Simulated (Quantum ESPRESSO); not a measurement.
# CrPdO2: parallel and opposed starts, part 3 of 3

Aim: find out which collinear order of CrPdO2 costs least.

Quantum ESPRESSO 7.5; PBE with U = 3.5 eV on Cr d (ortho-atomic projectors); plane waves with GBRV 1.5 PBE potentials, no spin-orbit coupling.

So far: The structure; Run 1 (ferro +); Run 2, typed as antiferro q=(0,0,1/2) +−.

### Step 4. Run 3, typed as antiferro q=(0,1/2,1/2) +−

The cell is doubled to 8 atoms to hold this order.

The input, pw.in:

```
&CONTROL
  calculation = 'scf'
  prefix = 'pwscf'
  outdir = './tmp'
  pseudo_dir = './pseudo'
  disk_io = 'nowf'
  tprnfor = .true.
  tstress = .true.
/
&SYSTEM
  ibrav = 0
  celldm(1) = 8
  nat = 8
  ntyp = 4
  ecutwfc = 40
  ecutrho = 280
  nbnd = 55
  occupations = 'smearing'
  smearing = 'fd'
  degauss = 0.00146997
  nspin = 2
  starting_magnetization(1) = 0.2143
  starting_magnetization(2) = -0.2143
  starting_magnetization(3) = 0
  starting_magnetization(4) = 0
/
&ELECTRONS
  conv_thr = 1.6d-08
  electron_maxstep = 150
  mixing_beta = 0.3
/
ATOMIC_SPECIES
Cr1    51.9961 cr_pbe_v1.5.uspp.F.UPF
Cr2    51.9961 cr_pbe_v1.5.uspp.F.UPF
Pd    106.4200 pd_pbe_v1.4.uspp.F.UPF
O      15.9990 o_pbe_v1.2.uspp.F.UPF
CELL_PARAMETERS alat
   0.3477229035402    0.2007579119502    1.4218766217815
  -0.6954458070804    0.4015158239003    2.8437532435629
  -0.3477229035402   -0.2007579119738    2.8437532435629
ATOMIC_POSITIONS crystal
Cr1     0.5000000000    0.0000000000    0.5000000000
Cr2     0.5000000000    0.5000000000    0.5000000000
Pd      0.0000000000    0.0000000000    0.0000000000
Pd      0.0000000000    0.5000000000    0.0000000000
O       0.8886740900    0.0000000000    0.8886740900
O       0.8886740900    0.5000000000    0.8886740900
O       0.1113259100    0.0000000000    0.1113259100
O       0.1113259100    0.5000000000    0.1113259100
K_POINTS automatic
10 5 10 0 0 0
HUBBARD {ortho-atomic}
U Cr1-3d 3.5000
U Cr2-3d 3.5000
```

Launch:

```sh
> OMP_NUM_THREADS=1 mpirun -n 4 pw.x -nk 4 -in pw.in > pw.out
```

Output:

```text
     [... lines left out ...]
Program PWSCF v.7.5 starts
     [... lines left out ...]
     number of atoms/cell      =            8
     [... lines left out ...]
     number of electrons       =        84.00
     number of Kohn-Sham states=           55
     kinetic-energy cutoff     =      40.0000  Ry
     charge density cutoff     =     280.0000  Ry
     scf convergence threshold =      1.6E-08
     [... lines left out ...]
      4 Sym. Ops., with inversion, found
     [... lines left out ...]
     number of k points=   156  Fermi-Dirac smearing, width (Ry)=  0.0015
     [... lines left out ...]
     iteration # 19     ecut=    40.00 Ry     beta= 0.30
     [... lines left out ...]
[key lines of the parts left out:]
total energy              =    -877.53091722 Ry
total magnetization       =    -0.00 Bohr mag/cell
```

Elapsed: 75 min, on 4 MPI ranks of Arm Neoverse N1, shared host; peak memory 2.3 GiB.

Residual by cycle:

cycle, log10 residual and a bar from the least value:
```
        1        2.9 ##############################
        3        2.6 ############################
        4        2.4 ###########################
        6        1.1 #####################
        7        1.1 #####################
        9        0.7 ###################
       10        1.0 #####################
       12        0.1 ################
       13       -0.2 ###############
       15       -1.7 ########
       16       -2.5 ####
       18       -3.4
```

The run was cut off at its time limit.

After 18 cycles the residual stands at 4.1e-4.

### Step 5. Run 4, typed as antiferro q=(1/2,1/2,1/2) +−

This order needs a doubled cell of 8 atoms.

The input, pw.in:

```
&CONTROL
  calculation = 'scf'
  prefix = 'pwscf'
  outdir = './tmp'
  pseudo_dir = './pseudo'
  disk_io = 'nowf'
  tprnfor = .true.
  tstress = .true.
/
&SYSTEM
  ibrav = 0
  celldm(1) = 8
  nat = 8
  ntyp = 4
  ecutwfc = 40
  ecutrho = 280
  nbnd = 55
  occupations = 'smearing'
  smearing = 'fd'
  degauss = 0.00146997
  nspin = 2
  starting_magnetization(1) = 0.2143
  starting_magnetization(2) = -0.2143
  starting_magnetization(3) = 0
  starting_magnetization(4) = 0
/
&ELECTRONS
  conv_thr = 1.6d-08
  electron_maxstep = 150
  mixing_beta = 0.3
/
ATOMIC_SPECIES
Cr1    51.9961 cr_pbe_v1.5.uspp.F.UPF
Cr2    51.9961 cr_pbe_v1.5.uspp.F.UPF
Pd    106.4200 pd_pbe_v1.4.uspp.F.UPF
O      15.9990 o_pbe_v1.2.uspp.F.UPF
CELL_PARAMETERS alat
   0.6954458070804    0.4015158239003    2.8437532435629
   0.0000000000000    0.4015158239003    2.8437532435629
   0.3477229035402   -0.2007579119738    2.8437532435629
ATOMIC_POSITIONS crystal
Cr1     0.7500000000    0.5000000000    0.5000000000
Cr2     0.2500000000    0.5000000000    0.5000000000
Pd      0.0000000000    0.0000000000    0.0000000000
Pd      0.5000000000    0.0000000000    0.0000000000
O       0.5556629550    0.8886740900    0.8886740900
O       0.0556629550    0.8886740900    0.8886740900
O       0.9443370450    0.1113259100    0.1113259100
O       0.4443370450    0.1113259100    0.1113259100
K_POINTS automatic
5 10 10 0 0 0
HUBBARD {ortho-atomic}
U Cr1-3d 3.5000
U Cr2-3d 3.5000
```

Output:

```text
     [... lines left out ...]
Program PWSCF v.7.5 starts
     [... lines left out ...]
     number of atoms/cell      =            8
     [... lines left out ...]
     number of electrons       =        84.00
     number of Kohn-Sham states=           55
     kinetic-energy cutoff     =      40.0000  Ry
     charge density cutoff     =     280.0000  Ry
     scf convergence threshold =      1.6E-08
     [... lines left out ...]
     12 Sym. Ops., with inversion, found ( 6 have fractional translation)
     [... lines left out ...]
     number of k points=    58  Fermi-Dirac smearing, width (Ry)=  0.0015
     [... lines left out ...]
     iteration # 11     ecut=    40.00 Ry     beta= 0.30
     [... lines left out ...]
[key lines of the parts left out:]
total energy              =    -877.52693768 Ry
total magnetization       =    -0.03 Bohr mag/cell
```

Elapsed: 40 min, on 4 MPI ranks; peak memory 3 GiB.

Residual by cycle:

cycle, log10 residual and a bar from the least value:
```
        1        2.9 ############################
        2        3.2 ##############################
        3        2.6 #########################
        4        2.3 #######################
        5        0.9 ############
        6        1.2 ##############
        7        0.4 ########
        8        0.8 ###########
        9       -0.1 ####
       10       -0.6
```

The run was cut off at its time limit.

After 10 cycles the residual stands at 0.24.

### Step 6. Energies of the orders

An order is kept where moments of 0.15 μB or more survive with the typed signs; meshes match where a doubled cell samples the same k points as the first cell.

Orders:

| start | final state | typed order kept | energy over the lowest (meV a seeded atom) | largest site moment (μB) | net moment (μB a cell of the first run) | mesh matched | CPU time (s) |
| --- | --- | --- | --- | --- | --- | --- | --- |
| ferro + | ferromagnetic | yes | 4.478 | 2.472 | 2.839 | yes | 1566 |
| antiferro q=(0,0,1/2) +- | antiferromagnetic | yes | 0 | 2.441 | 0.002602 | yes | 9456 |

### Step 7. Occupations of the corrected shells in the lowest state

Occupations of the Hubbard shells:

| block | type | shell | spin | electrons | occupation numbers |
| --- | --- | --- | --- | --- | --- |
| 1 | Cr1 | 3d | up | 3.569 | 0.303 0.316 0.982 0.983 0.985 |
| 1 | Cr1 | 3d | down | 0.5875 | 0.048 0.059 0.060 0.207 0.214 |
| 2 | Cr2 | 3d | up | 0.5875 | 0.048 0.059 0.060 0.207 0.214 |
| 2 | Cr2 | 3d | down | 3.569 | 0.303 0.316 0.982 0.983 0.985 |

### Step 8. Results

```json
{"lowest state found": "antiferromagnetic (from antiferro q=(0,0,1/2) +-)", "largest site moment": "2.44 μB", "next state with moments": "ferromagnetic, 4.48 meV a seeded atom higher"}
```

**Reading.** Only these 2 starts were compared; other wavevectors, canted and longer-period orders were not. 2 further starts did not converge. A computed site moment is spin alone and hangs on the region that is counted: the program's spheres do not touch and miss the tail of the moment. Measured moments hold any orbital part as well, and belong to the order of the sample, which need not be the order of this run.

Comparison with the measured values:

| quantity | measured | in the sphere | projected shell |
| --- | --- | --- | --- |
| moment (Cr) (μB) | 2.2 | 2.44 (+11.0 %) | 2.98 (+35.5 %) |

Measured values from arxiv:1403.2804 (2014).

Verdict: For the moment, of the levels listed nearest comes in the sphere (+11.0 %) and farthest projected shell (+35.5 %). No cell relaxation is part of this session.

[Logs and program files are shortened in this print: banners, set-up blocks, solver, clock and traceback lines can be left out without a mark of their own.]

[Logs are printed without paths, hosts, clocks, repeated set-up lines and the standing remarks that a program may print on its own settings, such as how far it seeks lower states.]

[Hosts, paths, dates, database ids (printed as entryN), source tags and the programs' standing remarks are cut or masked in the printed files.]

[Where a cell is said to come from a database of computed structures, the database is the Materials Project.]
